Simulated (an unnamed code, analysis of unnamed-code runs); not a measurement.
**Ag_Sr (−1) in a 64-atom cell of SrO (Fm-3m)**

How does the lattice of SrO (Fm-3m) respond to Ag_Sr at charge −1, and which states lie at the filling edge? The model is a cell of 64 host atoms with 1 Sr taken out and 1 Ag put in.

Calculated with the unnamed code; plane-wave PAW DFT, PBE; relaxation and single points of a defect supercell at fixed charge in a uniform background.

## 1. The starting structure

The cell holds 64 atoms: 31 Sr, 32 O and 1 Ag. Cell: a = 10.389 Å, b = 10.389 Å, c = 10.389 Å, α = 90.0°, β = 90.0°, γ = 90.0°. It derives from SrO (space group Fm-3m). Nearest the centre at fractional (0.500, 0.500, 0.500): Ag57 at 0.00 Å, O31 at 2.60 Å, O61 at 2.60 Å, O53 at 2.60 Å, O63 at 2.60 Å, O62 at 2.60 Å, O46 at 2.60 Å, Sr12 at 3.67 Å. The cell carries charge −1.

Screening for the image-charge correction: ε∞ = 3.79, ε0 = 20.96, from a response run on this crystal (DFPT, PBE) at that run's own cell.

The cell's shortest repeat is 10.4 Å.

## 2. Geometry, PBE

Random displacements of about 0.05 Å break the site symmetry at the start, so that the relaxation can reach a distorted minimum if there is one. Forces are taken at the zone centre alone. The cell holds 1 electron more than the neutral one, with a uniform background that keeps it neutral on the whole.

The input, qm1.relax_smeared/input.yaml:

```yaml
crystal:
  lattice:
    - [10.38943967, 0.0, 0.0]
    - [0.0, 10.38943967, 0.0]
    - [0.0, 0.0, 10.38943967]
  atoms:
    - { symbol: Sr, position: [0.0, 0.0, 0.0] }
    - { symbol: Sr, position: [0.0, 0.25, 0.25] }
    - { symbol: Sr, position: [0.25, 0.0, 0.25] }
    - { symbol: Sr, position: [0.25, 0.25, 0.0] }
    - { symbol: O, position: [0.0, 0.0, 0.25] }
    - { symbol: O, position: [0.0, 0.25, 0.0] }
    - { symbol: O, position: [0.25, 0.0, 0.0] }
    - { symbol: O, position: [0.25, 0.25, 0.25] }
    - { symbol: Sr, position: [0.0, 0.0, 0.5] }
    - { symbol: Sr, position: [0.0, 0.25, 0.75] }
    - { symbol: Sr, position: [0.25, 0.0, 0.75] }
    - { symbol: Sr, position: [0.25, 0.25, 0.5] }
    - { symbol: O, position: [0.0, 0.0, 0.75] }
    - { symbol: O, position: [0.0, 0.25, 0.5] }
    - { symbol: O, position: [0.25, 0.0, 0.5] }
    - { symbol: O, position: [0.25, 0.25, 0.75] }
    - { symbol: Sr, position: [0.0, 0.5, 0.0] }
    - { symbol: Sr, position: [0.0, 0.75, 0.25] }
    - { symbol: Sr, position: [0.25, 0.5, 0.25] }
    - { symbol: Sr, position: [0.25, 0.75, 0.0] }
    - { symbol: O, position: [0.0, 0.5, 0.25] }
    - { symbol: O, position: [0.0, 0.75, 0.0] }
    - { symbol: O, position: [0.25, 0.5, 0.0] }
    - { symbol: O, position: [0.25, 0.75, 0.25] }
    - { symbol: Sr, position: [0.0, 0.5, 0.5] }
    - { symbol: Sr, position: [0.0, 0.75, 0.75] }
    - { symbol: Sr, position: [0.25, 0.5, 0.75] }
    - { symbol: Sr, position: [0.25, 0.75, 0.5] }
    - { symbol: O, position: [0.0, 0.5, 0.75] }
    - { symbol: O, position: [0.0, 0.75, 0.5] }
    - { symbol: O, position: [0.25, 0.5, 0.5] }
    - { symbol: O, position: [0.25, 0.75, 0.75] }
    - { symbol: Sr, position: [0.5, 0.0, 0.0] }
    - { symbol: Sr, position: [0.5, 0.25, 0.25] }
    - { symbol: Sr, position: [0.75, 0.0, 0.25] }
    - { symbol: Sr, position: [0.75, 0.25, 0.0] }
    - { symbol: O, position: [0.5, 0.0, 0.25] }
    - { symbol: O, position: [0.5, 0.25, 0.0] }
    - { symbol: O, position: [0.75, 0.0, 0.0] }
    - { symbol: O, position: [0.75, 0.25, 0.25] }
    - { symbol: Sr, position: [0.5, 0.0, 0.5] }
    - { symbol: Sr, position: [0.5, 0.25, 0.75] }
    - { symbol: Sr, position: [0.75, 0.0, 0.75] }
    - { symbol: Sr, position: [0.75, 0.25, 0.5] }
    - { symbol: O, position: [0.5, 0.0, 0.75] }
    - { symbol: O, position: [0.5, 0.25, 0.5] }
    - { symbol: O, position: [0.75, 0.0, 0.5] }
    - { symbol: O, position: [0.75, 0.25, 0.75] }
    - { symbol: Sr, position: [0.5, 0.5, 0.0] }
    - { symbol: Sr, position: [0.5, 0.75, 0.25] }
    - { symbol: Sr, position: [0.75, 0.5, 0.25] }
    - { symbol: Sr, position: [0.75, 0.75, 0.0] }
    - { symbol: O, position: [0.5, 0.5, 0.25] }
    - { symbol: O, position: [0.5, 0.75, 0.0] }
    - { symbol: O, position: [0.75, 0.5, 0.0] }
    - { symbol: O, position: [0.75, 0.75, 0.25] }
    - { symbol: Ag, position: [0.5, 0.5, 0.5] }
    - { symbol: Sr, position: [0.5, 0.75, 0.75] }
    - { symbol: Sr, position: [0.75, 0.5, 0.75] }
    - { symbol: Sr, position: [0.75, 0.75, 0.5] }
    - { symbol: O, position: [0.5, 0.5, 0.75] }
    - { symbol: O, position: [0.5, 0.75, 0.5] }
    - { symbol: O, position: [0.75, 0.5, 0.5] }
    - { symbol: O, position: [0.75, 0.75, 0.75] }
  host:
    repeats: [2, 2, 2]
    atoms:
      - { symbol: Sr, position: [0.0, 0.0, 0.0] }
      - { symbol: Sr, position: [0.0, 0.5, 0.5] }
      # ... 6 more atoms of the perfect host
total_charge: -1
basis:
  ecutwfc: 420
  xc_grid: 2
hamiltonian:
  xc: pbe
kpoints:
  mp_grid: { grid: [1, 1, 1] }
scf:
  occupations: { method: fermi_dirac, width: 0.01 }
  max_iter: 60
output:
  forces: true
  charged_corrections:
    epsilon: 3.79
    static_epsilon: 20.96
    defect_position: [0.5, 0.5, 0.5]
relax:
  f_tol: 0.01
  max_steps: 80
  random_displacement: { amplitude: 0.05, seed: 148 }
checkpoint:
  write: "../qm1.relax_smeared.run"
  compress: false
  write_wavefunctions: true
  write_every: 100000
```

Command:

```bash
> dft run input.yaml --threads 4 --pin off --max-ram 14131MiB --backend cpu --events-out ev --progress --plain --runs-dir out
```

Numbers of over 12 decimals in the logs are rounded to 6 here.

What it wrote:

```text
[... repeated set-up lines and file paths are left out, and long positions are rounded to six places ...]
Engine: dft, aarch64-unknown-linux-gnu
Pseudopotentials: kind: paw
Pseudopotential: Sr, paw, valence charge 10, recommended cutoff 420 eV (normal), Sr.paw
Pseudopotential: O, paw, valence charge 6, recommended cutoff 420 eV (normal), O.paw
Pseudopotential: Ag, paw, valence charge 19, recommended cutoff 420 eV (normal), Ag.paw
Functional definition: PBE
  parameter kappa = 0.804
  parameter beta = 0.066725
  exchange = pbe_x(kappa = kappa, mu = beta*pi^2/3)
  correlation = pbe_c(beta = beta)
Crystal: 64 atoms, lattice volume = 1121.441 Å³
Basis set: ecut = 420 eV, 21975 PW (Γ), exchange–correlation on 144×144×144 points (8 copies of the dense FFT grid, shifted against one another)
Bands: 325, of which v1, the nominal top of the filled ones, is band 261 counted from 1 (260 counted from 0)
Symmetry: 1 space group operations
k-points: 1
Non-local potential: Sr, projectors of the file, l = 0: 3, l = 1: 2, l = 2: 2
Non-local potential: O, projectors of the file, l = 0: 2, l = 1: 2, l = 2: 1
Non-local potential: Ag, projectors of the file, l = 0: 3, l = 1: 2, l = 2: 2, l = 3: 1
PAW form: soft (Blöchl's): semilocal exchange-correlation on the pseudo side does not see the compensation charge
PAW one-centre angular grid: Sr, 110 points (default); XC on 64 Gauss nodes
PAW one-centre angular grid: O, 110 points (default); XC on 64 Gauss nodes
PAW one-centre angular grid: Ag, 590 points (default); XC on 64 Gauss nodes
Initial density: superposition of atomic densities (neutral atoms scaled as one to the charged cell's electrons: chi_scale 0, normalization atom), corrected by the library's trained network
Initial wavefunctions: pseudopotential atomic-orbital guess
Functional: x = pbe(κ = 0.804, μ = 0.219515), c = pbe(β = 0.066725)
SCF iter   1: F=—  HF=-135696.545620 eV  |F-HF|=—  |Δ(HF+E_count)|=         —  Δρ=2.63e-3  dr2=1.15e-1  ethr=1.77e-3  ⟨swp⟩=8.0  Hψ=1563  notcnv=0  defer=27
preconditioner: auto → Resta (q_TF=auto, 2.402 Å⁻¹)  ε∞=3.7  [insulator: Δε(μ)=2.335 eV  Ē_g=14.362 eV  σ=0.010 eV  W_gap=1.00  n_scr=250 (ndim 8)  ℏωp=23.6 eV  f_vac=0.000  D(μ)=0.00/eV (n_scr^D=0)  ε∞_Penn≈3.7]
SCF iter   2: F=—  HF=-135696.582058 eV  |F-HF|=—  |Δ(HF+E_count)|=   3.64e-2  Δρ=1.22e-3  dr2=2.90e-2  ethr=2.21e-5  ⟨swp⟩=3.0  Hψ=642  notcnv=0  defer=60
SCF iter   3: F=—  HF=-135696.576203 eV  |F-HF|=—  |Δ(HF+E_count)|=   5.86e-3  Δρ=4.57e-4  dr2=5.62e-3  ethr=5.56e-6  ⟨swp⟩=2.0  Hψ=530  notcnv=0  defer=60
SCF iter   4: F=—  HF=-135696.575150 eV  |F-HF|=—  |Δ(HF+E_count)|=   1.05e-3  Δρ=1.72e-4  dr2=6.11e-4  ethr=1.08e-6  ⟨swp⟩=2.0  Hψ=530  notcnv=0  defer=60
SCF iter   5: F=—  HF=-135696.570567 eV  |F-HF|=—  |Δ(HF+E_count)|=   4.58e-3  Δρ=7.88e-5  dr2=4.74e-5  ethr=1.17e-7  ⟨swp⟩=2.0  Hψ=510  notcnv=0  defer=60
SCF iter   6: F=—  HF=-135696.570567 eV  |F-HF|=—  |Δ(HF+E_count)|=   3.50e-8  Δρ=2.58e-5  dr2=7.02e-6  ethr=9.07e-9  ⟨swp⟩=2.0  Hψ=585  notcnv=0  defer=60
SCF iter   7: F=-135696.570567 eV  HF=-135696.570568 eV  |F-HF|=5.88e-7  |Δ(HF+E_count)|=   1.47e-6  Δρ=1.00e-5  dr2=9.44e-7  ethr=4.79e-10  ⟨swp⟩=4.0  Hψ=1038  notcnv=0
SCF 1 converged in 7 iterations: F = -135696.570567 eV  dr2 = 9.44e-7
  greatest PAW one-centre occupation: 1.000 electrons in one spin orbital (limit 2), on the Ag atom at site 56 (counted from 0), in its partial waves of l = 0
relax step   1: F+E_penalty+E_count = -135696.57056738 eV  Δ(F+E_penalty+E_count) = +0.000e0 eV  max|allowed force component| = 1.163e0 eV/Å  Δτ_max = 0.0000 Å  (7 SCF iters, dr2 threshold 2.50e-6 eV, accepted)
[... the SCF cycles and remarks between the steps are left out from here to the last step ...]
relax step   2: F+E_penalty+E_count = -135697.00428622 eV  Δ(F+E_penalty+E_count) = -4.337e-1 eV  max|allowed force component| = 1.067e0 eV/Å  Δτ_max = 0.1949 Å  (6 SCF iters, dr2 threshold 8.45e-5 eV, accepted)
relax step   3: F+E_penalty+E_count = -135697.71991804 eV  Δ(F+E_penalty+E_count) = -7.156e-1 eV  max|allowed force component| = 1.114e-1 eV/Å  Δτ_max = 0.1386 Å  (6 SCF iters, dr2 threshold 7.11e-5 eV, accepted)
relax step   4: F+E_penalty+E_count = -135697.73837537 eV  Δ(F+E_penalty+E_count) = -1.846e-2 eV  max|allowed force component| = 4.120e-2 eV/Å  Δτ_max = 0.1003 Å  (6 SCF iters, dr2 threshold 7.76e-7 eV, accepted)
relax step   5: F+E_penalty+E_count = -135697.74019278 eV  Δ(F+E_penalty+E_count) = -1.817e-3 eV  max|allowed force component| = 2.321e-3 eV/Å  Δτ_max = 0.0272 Å  (6 SCF iters, dr2 threshold 1.06e-7 eV, accepted)
iter 1 solved again at ethr=1.34e-10 eV; its pass at ethr=3.10e-3 eV (dr2=6.98e-7 eV) is discarded
SCF iter   1: F=—  HF=-135697.749433 eV  |F-HF|=—  |Δ(HF+E_count)|=         —  Δρ=1.38e-5  dr2=7.43e-7  ethr=1.34e-10  ⟨swp⟩=2.0  Hψ=1129  notcnv=0  defer=60
SCF iter   2: F=—  HF=-135697.740192 eV  |F-HF|=—  |Δ(HF+E_count)|=   9.24e-3  Δρ=6.76e-6  dr2=2.33e-7  ethr=1.34e-10  ⟨swp⟩=3.0  Hψ=752  notcnv=0  defer=60
iter 3 did not close the SCF: its close was put off for the readings that it lacked (scf_convergence_deferred on its scf_iter line)
SCF iter   3: F=-135697.740193 eV  HF=-135697.740193 eV  |F-HF|=1.36e-7  |Δ(HF+E_count)|=   1.67e-7  Δρ=4.52e-6  dr2=9.92e-8  ethr=4.46e-11  ⟨swp⟩=2.0  Hψ=319  notcnv=0  defer=60
iter 4 did not close the SCF: its close was put off for the readings that it lacked (scf_convergence_deferred on its scf_iter line)
SCF iter   4: F=-135697.740193 eV  HF=-135697.740193 eV  |F-HF|=2.99e-8  |Δ(HF+E_count)|=   1.35e-7  Δρ=2.06e-6  dr2=2.14e-8  ethr=1.90e-11  ⟨swp⟩=2.0  Hψ=363  notcnv=0  defer=60
iter 5 did not close the SCF: its close was put off for the readings that it lacked (scf_convergence_deferred on its scf_iter line)
SCF iter   5: F=-135697.740193 eV  HF=-135697.740193 eV  |F-HF|=3.46e-9  |Δ(HF+E_count)|=   3.26e-8  Δρ=7.32e-7  dr2=3.06e-9  ethr=4.11e-12  ⟨swp⟩=3.0  Hψ=626  notcnv=0  defer=60
SCF iter   6: F=-135697.740193 eV  HF=-135697.740193 eV  |F-HF|=2.91e-11  |Δ(HF+E_count)|=   4.54e-9  Δρ=8.36e-8  dr2=5.13e-11  ethr=1.00e-12  ⟨swp⟩=1.0  Hψ=820  notcnv=0
SCF 6 converged in 6 iterations: F = -135697.740193 eV  dr2 = 5.13e-11
relax step   6: F+E_penalty+E_count = -135697.74019282 eV  Δ(F+E_penalty+E_count) = -4.118e-8 eV  max|allowed force component| = 2.324e-3 eV/Å  Δτ_max = 0.0000 Å  (6 SCF iters, accepted)
NSCF: frozen V_eff on 1 k-points
the band table was solved once a step of the walk had ended and its energy, with any forces and stress, was formed, with the checks that follow a solve (1469 applications of the Hamiltonian). They found nothing against the state; [...]
SCF converged after 6 iterations
Free energy (F): -135697.740193 eV
Harris-Foulkes:  -135697.740193 eV  (|F-HF|=2.91e-11)
Internal energy: -135697.740193 eV  (E = F + TS)
E sigma→0 (E₀):  -135697.740193 eV
Fermi energy:    9.172600 eV
--- Per-component energies (eV) ---
  E_band       = -2335.007480
  E_kinetic    = 13811.882988
  E_local      = -31153.511434  (includes V_loc(G=0)·N_el)
  E_nonlocal   = 7887.813074
  E_hartree    = 9142.822620
  E_xc         = -7989.149357
  E_vxc        = -8361.996964  (∫ρ·V_xc dr)
  E_paw        = -92485.464713  (= ΣΔE_a)
  E_vpaw       = -2804.916485  (= ΣTr[D̂ρ^β])
  E_aug_tail   = 0.076606  (compensation charges beyond the density's cutoff)
  E_ewald      = -34912.209977
  E_smearing   = -0.000000  (= −TS)
  E_closure    = -0.000000  (closes the sum)
  E_deformation_potential = -18.051426  (in the stress; not in F)
  Σ components = -135697.740193   (vs F -135697.740193, Δ=0.00e0)
--- Forces (eV/Å), atoms counted from 1 ---
  atom   1  Sr    -0.00007203     0.00040706     0.00078356
  atom   2  Sr    -0.00028012     0.00015376     0.00131165
  [... 9 atoms left out ...]
  atom  12  Sr     0.00073892     0.00030790     0.00024930
  [... 18 atoms left out ...]
  atom  31  O      0.00107304     0.00029446     0.00009309
  [... 2 atoms left out ...]
  atom  34  Sr     0.00104533    -0.00016402     0.00001908
  [... 7 atoms left out ...]
  atom  42  Sr     0.00064764    -0.00101197     0.00027749
  [... 3 atoms left out ...]
  atom  46  O      0.00028182     0.00045829     0.00024800
  [... 6 atoms left out ...]
  atom  53  O     -0.00068402    -0.00084008     0.00067385
  [... 3 atoms left out ...]
  atom  57  Ag    -0.00062617    -0.00211802     0.00176901
  [... 3 atoms left out ...]
  atom  61  O      0.00047998     0.00044033    -0.00110831
  atom  62  O      0.00065162     0.00016431    -0.00068596
  atom  63  O     -0.00069464    -0.00101591     0.00076257
  [... 1 atom left out ...]
  max |Σ_I F_I| component: 2.08e-5 eV/Å
--- Charged-cell corrections in eV (Makov–Payne, q = -1.000 e, ε = 20.960) ---
  F (periodic)     = -135697.740193  (uncorrected; the corrections below are reported, never added to it)
  E_corr1          = +0.093809  (monopole, q²α_M/2εL)
  F Makov-Payne    = -135697.646384  (F + E_corr1; no measured alignment; for a localised charge, not one spread in a band: unchecked)
  no potential alignment in this run, which stands beside a crystal: run the host's input off dft write-host-input, and read the two finished runs by dft place-levels (neither reads a slab, a wire or a sheet, whose cell leaves a vacuum)
--- Band table (eV) ---
  k-point 0: bands = ["-81.6569", "-45.1792", "-45.1792", "-45.1791", [... 317 left out ...] "15.2691", "15.2693", "15.4890", "15.4893"]
--- Relaxed structure (6 steps of the walk, 6 accepted, 0 SCFs on fresh bases) ---
  F+E_penalty+E_count = -135697.74019282 eV   max|allowed force component| = 2.324e-3 eV/Å
  atoms:
    - { symbol: Sr, position: [-0.000112, 0.000153, 0.000222] }
    - { symbol: Sr, position: [-0.000114, 0.251286, 0.251354] }
    [... 9 atoms left out ...]
    - { symbol: Sr, position: [0.254365, 0.254647, 0.500243] }
    [... 18 atoms left out ...]
    - { symbol: O, position: [0.238437, 0.500153, 0.500251] }
    [... 2 atoms left out ...]
    - { symbol: Sr, position: [0.499843, 0.254621, 0.254770] }
    [... 7 atoms left out ...]
    - { symbol: Sr, position: [0.499847, 0.254723, 0.745712] }
    [... 3 atoms left out ...]
    - { symbol: O, position: [0.499868, 0.238636, 0.500242] }
    [... 6 atoms left out ...]
    - { symbol: O, position: [0.499894, 0.500188, 0.238997] }
    [... 3 atoms left out ...]
    - { symbol: Ag, position: [0.499957, 0.500705, 0.499668] }
    [... 3 atoms left out ...]
    - { symbol: O, position: [0.499867, 0.500153, 0.761835] }
    - { symbol: O, position: [0.499861, 0.761405, 0.500267] }
    - { symbol: O, position: [0.761255, 0.500186, 0.500238] }
    [... 1 atom left out ...]
```

Run time: 40 s. Hardware: 4 threads of Arm Neoverse V2, shared host; peak memory 1.4 GiB.

Step by step:

| step | energy less that of the first step (eV) | largest force component (eV/Å) |
| --- | --- | --- |
| 1 | 0.0000 | 1.1627 |
| 2 | -0.4337 | 1.0665 |
| 3 | -1.1494 | 0.1114 |
| 4 | -1.1678 | 0.0412 |
| 5 | -1.1696 | 0.0023 |
| 6 | -1.1696 | 0.0023 |

The atoms that moved most (Å, from the sites as typed, ahead of the random displacement, the mean shift of all atoms taken out):

```
atom      dx      dy      dz  length
 O61   0.000   0.000   0.120   0.120
 O46   0.000  -0.120   0.000   0.120
 O31  -0.119   0.000   0.000   0.119
 O63   0.118   0.000   0.000   0.118
 O53   0.000   0.000  -0.117   0.117
 O62   0.000   0.117   0.000   0.117
Sr42   0.000   0.047  -0.047   0.067
Sr27   0.047   0.000  -0.047   0.067
```

The largest force component ends at 0.0023 eV/Å, within the tolerance of 0.01 eV/Å. The energy fell by 1.17 eV, counted from the randomly displaced start.

Neighbours of Ag57 at the end:

| atom | distance (Å) |
| --- | --- |
| O53 | 2.708 |
| O62 | 2.709 |
| O63 | 2.715 |
| O31 | 2.717 |
| O46 | 2.723 |
| O61 | 2.724 |
| Sr50 | 3.600 |
| Sr51 | 3.603 |
| Sr60 | 3.603 |
| Sr19 | 3.604 |
| Sr28 | 3.605 |
| Sr34 | 3.607 |
| Sr58 | 3.607 |
| Sr59 | 3.610 |
| Sr44 | 3.610 |
| Sr27 | 3.611 |

(Continued in part 2 of 2.)

[Logs are printed without paths, hosts, clocks, repeated set-up lines and the standing remarks that a program may print on its own settings, such as how far it seeks lower states.]

[Hosts, paths, dates, database ids (printed as entryN), source tags and the programs' standing remarks are cut or masked in the printed files.]

[A defect's name tells the site on which it was built; relaxed atoms can leave that site.]

[For some hosts the program warned that the k-mesh of the response run may be too coarse for force constants and the static dielectric constant; such warnings are not shown here.]
